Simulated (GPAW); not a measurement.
## How the form of the self-energy moves the gap of BaTiO3 (P4mm)

How much does the gap of BaTiO3 (P4mm) depend on the approximation to the self-energy?

Main program and level: GPAW 26.7.0; PBE and many-body steps on it, plane waves.

This is a report of a sequence of runs, with most program output left out.

The database entry behind the starting cell differs from later determinations by our own check (c/a about 0.6 % short), so it need not match the best structure at ambient conditions.

### 1. Set-up

It takes space group P4mm (No. 99, tetragonal). Conventional cell: a = 4.000 Å, b = 4.000 Å, c = 4.018 Å, α = 90.00°, β = 90.00°, γ = 90.00°. Nearest to Ba lie 12 O at 2.79 to 2.88 Å. Nearest to Ti lie 6 O at 1.89 to 2.13 Å. Nearest to O lie 2 Ti at 1.89 to 2.13 Å and 4 Ba at 2.83 Å. Nearest to O lie 2 Ti at 2.00 Å and 4 Ba at 2.79 to 2.88 Å. Farther neighbours and most contacts between anions are not listed.

Structure file:

```cif
data_structure
_symmetry_space_group_name_H-M 'P 1'
_symmetry_Int_Tables_number 1
_cell_length_a 3.9998
_cell_length_b 3.9998
_cell_length_c 4.0180
_cell_angle_alpha 90.000
_cell_angle_beta 90.000
_cell_angle_gamma 90.000
_cell_volume 64.28
loop_
_atom_site_label
_atom_site_type_symbol
_atom_site_fract_x
_atom_site_fract_y
_atom_site_fract_z
_atom_site_occupancy
Ba1 Ba 0.00000 0.00000 0.00000 1
Ti2 Ti 0.50000 0.50000 0.49000 1
O3 O 0.50000 0.50000 0.01900 1
O4 O 0.50000 0.00000 0.51700 1
O5 O 0.00000 0.50000 0.51700 1
```

The cell and positions come from the Crystallography Open Database and are kept as given unless a step says otherwise. Spin-orbit coupling is left out unless a step names it.

### 2. Empty states on the mesh, 4×4×4 mesh, 278 bands

This step: GPAW 26.7.0; DFT, PBE, plane waves, PAW.

The sums over transitions need many empty states on a uniform mesh; this step solves for them.

File run.py:

```python
import json
import numpy as np
from gpaw.mpi import world
from gpaw import GPAW

calc = GPAW('gs.gpw').fixed_density(kpts={'size': (4, 4, 4), 'gamma': True},
    parallel={'domain': 1, 'band': 1},
    txt='nscf.txt')
calc.diagonalize_full_hamiltonian(nbands=278)
calc.write('full.gpw', mode='all')
res = {}
kpts = calc.get_ibz_k_points()
res['kpts'] = kpts
res['eigenvalues'] = [calc.get_eigenvalues(kpt=k) for k in range(len(kpts))]
res['n_electrons'] = calc.get_number_of_electrons()

if world.rank == 0:
    with open('result.json', 'w') as f:
        json.dump(res, f, default=lambda x: x.tolist())
```

Launch:

```sh
mpirun -n 8 gpaw python run.py
```

It took 31 s on 8 MPI ranks of Intel Xeon Platinum 8259CL at 2.50GHz (Skylake/Cascade Lake), shared host; peak memory 4.7 GiB.

This step gave:

```
gap                                                           : 1.813 eV
k of the valence top                                          : 0.5, 0.5, 0.5
k of the conduction bottom                                    : 0, 0, 0
least direct gap                                              : 2.091 eV
k points computed                                             : 18
lowest point of the top converged band, above the valence top : 130.1232 eV
```

On this mesh the gap is 1.813 eV.

### 3. G0W0, Godby-Needs plasmon pole

Now the one-shot GW correction: screening in the RPA, then the self-energy of the levels asked for.

This step: G0W0 with a vertex from the rALDA kernel on PBE, plane waves, PAW.

File run.py:

```python
import json
import numpy as np
from gpaw.mpi import world
from gpaw.response.g0w0 import G0W0

gw = G0W0('full.gpw',
    filename='gw',
    kpts=[0, 17],
    bands=(18, 22),
    ecut=150,
    nbands=268,
    integrate_gamma='WS',
    ppa=True,
    xc='rALDA',
    fxc_mode=None,
    fxc_modes=['GWP', 'GWS', 'GWG'],
    do_GW_too=True)
gw.calculate()
res = {mode: {k: v for k, v in r.items() if k != 'sigma_eskwn'}
       for mode, r in gw.all_results.items()}

if world.rank == 0:
    with open('result.json', 'w') as f:
        json.dump(res, f, default=lambda x: x.tolist())
```

Launch:

```sh
mpirun -n 8 gpaw python run.py
```

Run time: 19 min. Hardware: 8 MPI ranks; peak memory 12 GiB.

This step gave:

```yaml
gap_with_the_vertex_in_the_polarisability: 3.314 eV
gap_with_the_vertex_in_the_self_energy: 3.839 eV
gap_with_the_vertex_in_both: 3.596 eV
g0w0_gap_on_the_points_computed: 3.575 eV
least_direct_g0w0_gap_on_the_computed_points: 3.831 eV
z_at_the_valence_top: 0.7542
z_at_the_conduction_bottom: 0.7695
starting_gap_on_the_mesh: 1.813 eV
k_of_the_valence_top: 0.5, 0.5, 0.5
k_of_the_conduction_bottom: 0, 0, 0
```

The gap on the mesh goes from 1.81 eV to 3.58 eV, a correction of +1.76 eV.

### 4. G0W0 with rALDA vertex

run.py: that of step 3 with these lines changed.

```diff
@@ -9,4 +9,4 @@
     bands=(18, 22),
-    ecut=150,
-    nbands=268,
+    ecut=90,
+    nbands=124,
     integrate_gamma='WS',
@@ -14,5 +14,3 @@
     xc='rALDA',
-    fxc_mode=None,
-    fxc_modes=['GWP', 'GWS', 'GWG'],
-    do_GW_too=True)
+    fxc_mode='GWG')
 gw.calculate()
```

Launch:

```sh
mpirun -n 8 gpaw python run.py
```

Run time: 4.3 min. Hardware: 8 MPI ranks; peak memory 7.4 GiB.

Numbers from this step:

| Item | Value |
| --- | --- |
| quasiparticle gap on the points computed | 3.511 eV |
| least direct quasiparticle gap on the computed points | 3.762 eV |
| Z at the valence top | 0.7624 |
| Z at the conduction bottom | 0.7741 |
| starting gap on the mesh | 1.813 eV |
| k of the valence top | 0.5, 0.5, 0.5 |
| k of the conduction bottom | 0, 0, 0 |

Against G0W0 in GPAW (4×4×4 mesh, 268 bands, screening to 150 eV, Godby-Needs plasmon pole), the gap moves by −0.064 eV.

### 5. Side by side

Times are wall times on 8 MPI ranks of Intel Xeon Platinum 8259CL at 2.50GHz (Skylake/Cascade Lake), shared host, good to a factor of about two.

| run | mesh | bands | screening cutoff (eV) | DFT gap (eV) | gap on the mesh (eV) | direct (eV) | time |
| --- | --- | --- | --- | --- | --- | --- | --- |
| G0W0, Godby-Needs plasmon pole | 4×4×4 | 268 | 150 | 1.813 | 3.575 | 3.831 | 19 min |
| G0W0 with rALDA vertex | 4×4×4 | 124 | 90 | 1.813 | 3.511 | 3.762 | 4.3 min |

### 6. Results

* G0W0, Godby-Needs plasmon pole: 3.575 eV
* G0W0 with rALDA vertex: 3.511 eV
* known limits: not at the basis limit; no spin-orbit coupling; coarse k mesh

In words: G0W0 with rALDA vertex: −0.064 eV against G0W0, Godby-Needs plasmon pole, at other bands or cutoff, so not like for like. With the rALDA kernel as a vertex the gap is 3.31 eV (in the polarisability), 3.84 eV (in the self-energy) and 3.60 eV (in both), against 3.58 eV without. Bands and cutoff are finite, so the gap is not at the basis limit. The miss can reach some tenths of an eV and take either sign; the mesh is an error of its own. These stock PAW sets were not made for GW. In the G0W0 runs levels were corrected at 2 k points alone, so a gap called «on the mesh» is the least over those, and an edge elsewhere would be missed. The 4×4×4 mesh is coarse for this cell, which bears on the long-range parts of exchange and screening. The many-body steps are scalar-relativistic: spin-orbit coupling is not in them.

[Paths, hosts, dates, memory and timing lines, banners, echoed tables and standing remarks are left out of the program output.]

[Logs are printed without paths, hosts, clocks, repeated set-up lines and the standing remarks that a program may print on its own settings, such as how far it seeks lower states.]

[Runs of the session that timed out or met a known fault of the program may be left out.]

[Hosts, paths, dates, database ids (printed as entryN), source tags and the programs' standing remarks are cut or masked in the printed files.]
